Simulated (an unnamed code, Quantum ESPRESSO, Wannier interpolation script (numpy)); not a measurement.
# VS2: intrinsic Hall effects, part 2 of 3

How large a transverse current does the Berry curvature of VS2 drive, and how does it follow the filling?

unnamed code; PBE with U = 3.2 eV on V, plane waves, spinors with spin–orbit coupling; Wannier interpolation.

So far. Step 2 (The state with spin–orbit coupling): The run ends ferromagnetic, in the typed pattern.

### 4. Sums over the zone

Level of this step: Wannier interpolation of PBE+U plane-wave DFT on spinors with spin-orbit coupling, norm-conserving fully relativistic potentials; rigid bands, intrinsic parts; majority spin along the axis (Wannier interpolation script (numpy)).

The Berry curvature peaks sharply where spin–orbit coupling splits states near the Fermi energy, so the sum is repeated on finer meshes, and a temperature smooths the occupation step.

A script picks the subspace from the projections, lowers the spread by a short descent, and takes spin and orbital operators from the orthonormalised projections. Pairs of states closer than 0.02 eV are damped in the spin and orbital sums (the key broadening serves the optics alone). Meshes are rounded to multiples of the Wannier mesh, and the results are averaged over the point group, which imposes its zeros and equalities. The tops of the windows are set anew from the energies on the Wannier mesh. Vectors are given as (σ_yz, σ_zx, σ_xy). The axis is that of the majority spin, which the programs print as a positive magnetization (up less down electrons); the magnetic moment of electrons points against their spin, so papers that count along it give the other sign.

The input, berry.in:

```
seed = w
model = projections
fermi_energy = 8.36875
temperature = 300
threads = 4
electrons = 17
moments = 0.000 0.000 1.219  -0.000 -0.000 -0.119  -0.000 -0.000 -0.119
meshes = 30 30 18  70 70 42  105 105 63
reduce_mesh = true
outer_window = -6.22 21.58
frozen_window = -6.22 11.37
subspace_iterations = 15
spread_steps = 150
start = atomic
broadening = 0.05
plane = -0.5 -0.5 -0.0  1 0 0  0 1 0
plane_points = 61
node_window = 0.2
node_mesh = 14
tight_binding_limit = true
bands_file = bands.tsv
path = 0 0 0  0.5 -0 0  0.33333333 0.33333333 0  0 0 0  0 0 0.5  0.5 -0 0.5
check_window = 1.5
```

The run is started by

```
$ python berry.py berry.in
```

The program printed:

```text
Wannier interpolation of Berry-phase quantities

 bands 54, functions 28, k-points 75 (5 5 3), neighbours 8
 states in the outer window: 38 to 45; frozen: 22 to 24
 subspace: Omega_I = 30.4267 A^2 after 15 iterations; least singular value of the projections 2.62e-01; spread descent 123 steps; share on the trial orbitals 0.9824
 total spread 36.0427 A^2
   n      centre (A)                     spread (A^2)
   1    0.0000    0.0000    0.0000     3.7691
   2    0.0000    0.0000    0.0000     3.8918
   3    0.0000    0.0000    0.0000     0.8129
   4    0.0000    0.0000    0.0000     1.0263
   5    0.0000    0.0000    0.0000     0.8774
   6    0.0000    0.0000    0.0000     0.8605
[...]
sums are averaged over 12 operations of the point group (6 with time reversal)
 Fermi level of the model for 17 electrons at 300 K: 8.3771 eV (+8 meV from the typed one)

 bands on the path within 1.5 eV of the Fermi level: miss against the run's own, r.m.s. 11.1 meV, largest 80 meV (923 levels)
 model ready after 14 s

 anomalous Hall conductivity at the Fermi level (S/cm)
   mesh            T = 0: yz          zx          xy    |  T: yz          zx          xy       seconds   points summed
   30   30   18          0.0         0.0        65.0  |         0.0         0.0        67.5       6.6     16200
   70   70   42          0.0         0.0        54.2  |         0.0         0.0        67.6       8.7     21600
  105  105   63          0.0         0.0        47.7  |         0.0         0.0        67.7      26.8     67350
 mesh 30 30 18: spin Hall z:xy x:yz y:zx      32.4     -10.7       1.5; orbital    -725.0    -147.9    1083.0; Nernst   0.000   0.000   0.676
 mesh 70 70 42: spin Hall z:xy x:yz y:zx      33.1     -10.8       1.5; orbital    -722.5    -147.6    1081.7; Nernst   0.000   0.000   0.804
 mesh 105 105 63: spin Hall z:xy x:yz y:zx      33.2     -10.8       1.5; orbital    -722.4    -147.5    1081.7; Nernst   0.000   0.000   0.805
 without the off-diagonal position elements, mesh 70 70 42, at T:         0.0         0.0        67.8
 largest part removed by the averaging on the shifted mesh 30 30 18 (noise of model and mesh): ahc 0, shc 0, ohc 12

 at the Fermi level, T = 300 K: states below 17.000, density of states 0.133 /eV a cell
 anomalous Nernst conductivity yz zx xy (A/(m K)):     0.000     0.000     0.805
 plasma energies xx yy zz (eV):    0.478    0.478    0.175
 spin moment of the model (muB):    0.000    0.000    0.992
 orbital moment about the atoms (muB):   0.0000   0.0000  -0.0212
 spin Hall conductivity ((hbar/e) S/cm); rows current, columns field
   x         3.6        0.0        0.0
             0.0       -3.6      -10.8
             0.0       -1.5        0.0
   y         0.0       -3.6       10.8
            -3.6        0.0        0.0
             1.5        0.0        0.0
   z         0.0       33.2        0.0
           -33.2        0.0        0.0
             0.0        0.0        0.0
 orbital (atom-centred) Hall conductivity ((hbar/e) S/cm); rows current, columns field
   x        14.9        0.0        0.0
             0.0      -14.9     -147.5
             0.0    -1081.7        0.0
   y         0.0      -14.9      147.5
           -14.9        0.0        0.0
          1081.7        0.0        0.0
   z         0.0     -722.4        0.0
           722.4        0.0        0.0
             0.0        0.0        0.0
[...]
curvature map on 61 x 61 points: largest |Omega| x y z (A^2)       18.3       21.8      153.8

 touching points of neighbouring bands within 0.2 eV: 0 found (1 s; the search isn't exhaustive)
    k (fractional)              lower band  E-EF (eV)  Chern number

 done after 66 s
```

It took 66 s on 4 threads of Arm Neoverse V1, shared host; peak memory 0.32 GiB.

The model follows the run's bands within 1.5 eV of the Fermi energy to 11 meV r.m.s. and 80 meV at worst, inside the 50 and 400 meV that were set as limits.

Wannier model against the run's bands. Electronic bands along the path, in eV, zero at the Fermi level of the self-consistent run; # counts the bands kept:

| point | #10 | #11 | #12 | #13 | #14 | #15 | #16 | #17 |
| --- | --- | --- | --- | --- | --- | --- | --- | --- |
| Γ | -0.68 | -0.56 | 0.01 | 0.08 | 0.30 | 0.38 | 1.35 | 1.35 |
| 0.47 of the way | -1.51 | -1.11 | -0.95 | -0.87 | 0.20 | 0.65 | 1.31 | 2.07 |
| M | -2.72 | -1.68 | -1.64 | -1.48 | 0.18 | 0.23 | 1.00 | 2.07 |
| 0.47 of the way | -2.73 | -2.60 | -2.58 | -1.25 | 0.31 | 0.49 | 1.70 | 2.01 |
| K | -3.01 | -2.85 | -2.82 | -1.46 | 0.62 | 0.67 | 2.06 | 2.08 |
| 0.47 of the way | -2.25 | -1.33 | -1.25 | -1.20 | 0.25 | 0.75 | 1.61 | 1.97 |
| Γ | -0.68 | -0.56 | 0.01 | 0.08 | 0.30 | 0.38 | 1.35 | 1.35 |
| 0.47 of the way | -0.69 | -0.67 | -0.04 | 0.04 | 0.26 | 0.34 | 1.34 | 1.35 |
| A | -0.70 | -0.69 | -0.09 | -0.01 | 0.21 | 0.28 | 1.34 | 1.34 |
| 0.47 of the way | -1.69 | -1.50 | -1.10 | -0.96 | 0.42 | 0.72 | 1.25 | 1.91 |
| L | -1.82 | -1.75 | -1.50 | -1.31 | 0.07 | 0.21 | 0.73 | 2.05 |

The same for DFT:

| point | #10 | #11 | #12 | #13 | #14 | #15 | #16 | #17 |
| --- | --- | --- | --- | --- | --- | --- | --- | --- |
| Γ | -0.68 | -0.56 | 0.01 | 0.08 | 0.30 | 0.38 | 1.35 | 1.35 |
| M | -2.72 | -1.70 | -1.66 | -1.50 | 0.18 | 0.24 | 1.00 | 2.08 |
| K | -2.90 | -2.84 | -2.84 | -1.47 | 0.61 | 0.66 | 2.03 | 2.04 |
| Γ | -0.68 | -0.56 | 0.01 | 0.08 | 0.30 | 0.38 | 1.35 | 1.35 |
| A | -0.70 | -0.69 | -0.09 | -0.01 | 0.20 | 0.28 | 1.34 | 1.35 |
| L | -1.83 | -1.75 | -1.51 | -1.31 | 0.10 | 0.21 | 0.76 | 2.05 |

On the meshes from coarse to fine the Hall conductivity along the spin axis at 300 K reads 67, 68 and 68 S/cm. The last step changes it by under 1 %, so at the Fermi energy the sum has settled for this model.

On the meshes from coarse to fine the spin Hall component z:xy at 300 K reads 32, 33 and 33 (hbar/e) S/cm. The last step changes it by under 1 %, so at the Fermi energy the sum has settled for this model.

T = 300 K, mesh [105, 105, 63]. Table of anomalous Hall conductivity, xy by shift of the Fermi energy, zero at the neutral filling:

| shift of the Fermi energy (eV) | anomalous Hall conductivity, xy (S/cm) |
| --- | --- |
| -1.50 | 557 |
| -1.40 | 503 |
| -1.30 | 286 |
| -1.20 | 225 |
| -1.10 | 74.2 |
| -1.00 | 5.8 |
| -0.90 | 13.8 |
| -0.80 | 118 |
| -0.65 | 115 |
| -0.55 | 203 |
| -0.45 | 206 |
| -0.35 | 144 |
| -0.25 | 176 |
| -0.15 | 218 |
| -0.05 | 139 |
| 0.00 | 67.7 |
| 0.05 | 28.7 |
| 0.15 | 155 |
| 0.25 | 534 |
| 0.35 | 103 |
| 0.45 | -96.5 |
| 0.55 | -2.9 |
| 0.65 | -25.8 |
| 0.80 | -0.8 |
| 0.90 | -1.5 |
| 1.00 | -2.5 |
| 1.10 | -3.8 |
| 1.20 | -5 |
| 1.30 | 10.4 |
| 1.40 | 54.2 |
| 1.50 | 77.6 |

T = 300 K, mesh [105, 105, 63]. Anomalous Nernst conductivity, xy against shift of the Fermi energy, zero at the neutral filling:

| shift of the Fermi energy (eV) | anomalous Nernst conductivity, xy (A/(m K)) |
| --- | --- |
| -1.50 | -4.58 |
| -1.40 | 3.43 |
| -1.35 | 1.55 |
| -1.25 | 0.465 |
| -1.20 | 1.71 |
| -1.10 | 0.529 |
| -1.00 | 0.262 |
| -0.95 | -0.069 |
| -0.85 | -0.765 |
| -0.75 | -0.484 |
| -0.70 | 0.701 |
| -0.60 | -0.663 |
| -0.55 | -0.732 |
| -0.45 | 0.558 |
| -0.35 | 0.033 |
| -0.30 | -0.231 |
| -0.20 | -0.314 |
| -0.10 | 0.581 |
| -0.05 | 0.986 |
| 0.00 | 0.805 |
| 0.05 | 0.139 |
| 0.10 | -0.875 |
| 0.20 | -3.04 |
| 0.30 | 3.27 |
| 0.35 | 3.14 |
| 0.45 | -0.262 |
| 0.55 | -0.015 |
| 0.60 | 0.194 |
| 0.70 | -0.174 |
| 0.75 | -0.043 |
| 0.85 | 0.004 |
| 0.95 | 0.008 |
| 1.00 | 0.009 |
| 1.10 | 0.01 |
| 1.20 | -0.011 |
| 1.25 | -0.1 |
| 1.35 | -0.394 |
| 1.40 | 0.118 |
| 1.50 | -0.968 |

Bands and moments of 0 K. Anomalous Nernst conductivity, xy against T:

| T (K) | anomalous Nernst conductivity, xy (A/(m K)) |
| --- | --- |
| 50 | 0.178 |
| 100 | 0.359 |
| 150 | 0.516 |
| 200 | 0.649 |
| 300 | 0.805 |
| 400 | 0.796 |
| 500 | 0.658 |

T = 300 K, mesh [105, 105, 63]. The spin Hall conductivity, z:xy by shift of the Fermi energy, zero at the neutral filling:

| shift of the Fermi energy (eV) | spin Hall conductivity, z:xy ((hbar/e) S/cm) |
| --- | --- |
| -1.50 | -199 |
| -1.35 | -158 |
| -1.20 | -94.1 |
| -1.05 | -19.2 |
| -0.95 | -31 |
| -0.80 | -104 |
| -0.65 | 23.7 |
| -0.50 | 104 |
| -0.35 | 72.2 |
| -0.20 | 102 |
| -0.05 | 69.2 |
| 0.00 | 33.2 |
| 0.05 | 6.6 |
| 0.20 | -193 |
| 0.35 | -55.4 |
| 0.50 | 13.4 |
| 0.65 | 9.4 |
| 0.80 | -1.2 |
| 0.95 | -2 |
| 1.05 | -2.7 |
| 1.20 | -4.2 |
| 1.35 | 0.8 |
| 1.50 | 6.7 |

The orbital current is built from atom-centred L of all projected shells; its size, and at times its sign, hang on that choice and on the model.

T = 300 K, mesh [105, 105, 63]. Table of orbital Hall conductivity, z:xy by shift of the Fermi energy, zero at the neutral filling:

| shift of the Fermi energy (eV) | orbital Hall conductivity, z:xy ((hbar/e) S/cm) |
| --- | --- |
| -1.50 | 3126 |
| -1.40 | 1865 |
| -1.35 | 1422 |
| -1.25 | 793 |
| -1.20 | 602 |
| -1.10 | 317 |
| -1.00 | 109 |
| -0.95 | 13.2 |
| -0.85 | -174 |
| -0.75 | -325 |
| -0.70 | -330 |
| -0.60 | -279 |
| -0.55 | -333 |
| -0.45 | -486 |
| -0.35 | -517 |
| -0.30 | -531 |
| -0.20 | -571 |
| -0.10 | -648 |
| -0.05 | -692 |
| 0.00 | -722 |
| 0.05 | -739 |
| 0.10 | -758 |
| 0.20 | -737 |
| 0.30 | -248 |
| 0.35 | 98.8 |
| 0.45 | 422 |
| 0.55 | 203 |
| 0.60 | -10.9 |
| 0.70 | -444 |
| 0.75 | -532 |
| 0.85 | -550 |
| 0.95 | -532 |
| 1.00 | -519 |
| 1.10 | -496 |
| 1.20 | -479 |
| 1.25 | -475 |
| 1.35 | -480 |
| 1.40 | -499 |
| 1.50 | -536 |

Sign(Ω) log10(1 + |Ω|/Å²), Ω along z of the filled states over k along [1.0, 0.0, 0.0] and k along [0.0, 1.0, 0.0].

Ten even steps from '0' (-1.16) to '9' (0.23), each cell a mean:
```
888888888888888888888888888888
888888888888888888888888888888
888888888888888888888888888888
888888888888888888888888888888
888888888888888888888888888888
888888888888888888888888888888
888888888888888888888888888888
888888888888888888888888888888
888888888788888888888888888888
888888888788999988788888888888
888888888888980498888888888888
888888888888894089888888888888
888888888887889999887888888888
888888888888778888877888888888
888888888888888777888888888888
888888888888888888888888888888
888888888888888888888888888888
888888888888888888888888888888
888888888888888888888888888888
888888888888888888888888888888
888888888888888888888888888888
888888888888888888888888888888
```
Columns: k along [1.0, 0.0, 0.0] from -0.5 to 0.5; rows upwards: k along [0.0, 1.0, 0.0] from -0.5 to 0.5.

Lorentzian half width 0.05 eV; sound only where both levels lie in the frozen window. The interband conductivity by photon energy:

| photon energy (eV) | Re xx = Re yy (S/cm) | Re zz (S/cm) | Re xy (S/cm) | Im xy (S/cm) |
| --- | --- | --- | --- | --- |
| 0.0000 | 165 | 60 | 51 | 0 |
| 0.2500 | 152 | 65 | -22 | 8 |
| 0.5000 | 183 | 116 | -24 | -2 |
| 0.7500 | 359 | 385 | -61 | -16 |
| 1.0000 | 2281 | 623 | 46 | -351 |
| 1.2500 | 4304 | 844 | 179 | 11 |
| 1.5000 | 5300 | 569 | 267 | -42 |
| 1.7500 | 3953 | 614 | 15 | 162 |
| 2.0000 | 3484 | 1281 | 23 | 116 |
| 2.2500 | 3569 | 1394 | -14 | 88 |
| 2.5000 | 4257 | 1563 | -40 | 75 |
| 2.7500 | 4111 | 1931 | -46 | 63 |
| 3.0000 | 3948 | 2494 | -62 | 36 |
| 3.2500 | 3829 | 2749 | -47 | 56 |
| 3.5000 | 4992 | 3788 | -119 | 34 |
| 3.7500 | 6256 | 6242 | -87 | -64 |
| 4.0000 | 6997 | 5766 | -40 | -31 |
| 4.2500 | 7073 | 6378 | -62 | -67 |
| 4.5000 | 6129 | 7367 | 2 | -79 |
| 4.7500 | 5163 | 6925 | 38 | -41 |
| 5.0000 | 4365 | 5502 | 6 | 21 |
| 5.2500 | 3718 | 4484 | -44 | -28 |
| 5.5000 | 3787 | 3509 | -12 | -34 |
| 5.7500 | 3705 | 3029 | 8 | -37 |
| 6.0000 | 3515 | 3346 | 14 | -26 |

### 5. The same on the program's own minimised functions

The Hall conductivity doesn't hang on the choice of functions if both span the same states, so a second set is a check.

The input, berry.in:

```
seed = w
model = tb_file
fermi_energy = 8.36875
temperature = 300
threads = 4
electrons = 17
moments = 0.000 0.000 1.219  -0.000 -0.000 -0.119  -0.000 -0.000 -0.119
meshes = 30 30 18  70 70 42
all_quantities = false
reduce_mesh = true
bands_file = bands.tsv
path = 0 0 0  0.5 -0 0  0.33333333 0.33333333 0  0 0 0  0 0 0.5  0.5 -0 0.5
check_window = 1.5
```

The run is started by

```
$ python berry.py berry.in
```

The program printed:

```text
Wannier interpolation of Berry-phase quantities

 model read from w_tb: 28 functions, 201 lattice vectors, mesh 5 5 3
 total spread 33.7838 A^2
   n      centre (A)                     spread (A^2)
   1    0.0000    0.0000    2.9665     3.1823
   2    0.0000    0.0000    2.9665     3.1419
   3    0.0000    0.0000    0.0000     0.8276
   4   -0.0013    0.0000    0.0000     1.0046
   5    0.0000    0.0000    0.0000     0.8582
   6    0.0001    0.0000    0.0000     0.8777
[...]
sums are averaged over 12 operations of the point group (6 with time reversal)
 Fermi level of the model for 17 electrons at 300 K: 8.3765 eV (+8 meV from the typed one)

 bands on the path within 1.5 eV of the Fermi level: miss against the run's own, r.m.s. 6.3 meV, largest 33 meV (926 levels)
 model ready after 1 s

 anomalous Hall conductivity at the Fermi level (S/cm)
   mesh            T = 0: yz          zx          xy    |  T: yz          zx          xy       seconds   points summed
   30   30   18          0.0         0.0        55.0  |         0.0         0.0        56.6       2.4     16200
   70   70   42          0.0         0.0        44.6  |         0.0         0.0        58.6       3.3     21600
 largest part removed by the averaging on the shifted mesh 30 30 18 (noise of model and mesh): ahc 1

 at the Fermi level, T = 300 K: states below 17.000, density of states 0.142 /eV a cell
 anomalous Nernst conductivity yz zx xy (A/(m K)):     0.000     0.000     0.711

[...]
done after 7 s
```

Run time: 7.5 s. Hardware: 4 threads; peak memory 0.21 GiB; 25 s of CPU time.

Numbers from this step:

- miss along the path near the Fermi energy, r.m.s.: 0.006271 eV
- total spread: 33.78 Å²

On the same mesh the Hall value goes from 67.6 to 58.6 S/cm, a change of 13 %. The Nernst value goes from 0.80 to 0.71 A/(m K).

(Continued in part 3 of 3.)

[Logs and program files are shortened in this print: banners, set-up blocks, solver, clock and traceback lines can be left out without a mark of their own.]

[Logs are printed without paths, hosts, clocks, repeated set-up lines and the standing remarks that a program may print on its own settings, such as how far it seeks lower states.]

[Hosts, paths, dates, database ids (printed as entryN), source tags and the programs' standing remarks are cut or masked in the printed files.]

[Where a cell is said to come from a database of computed structures, the database is the Materials Project.]

[Lattice constants of own cells that a recipe calls measured were typed without a cited source.]

[This study's Quantum ESPRESSO runs used version 7.5.]
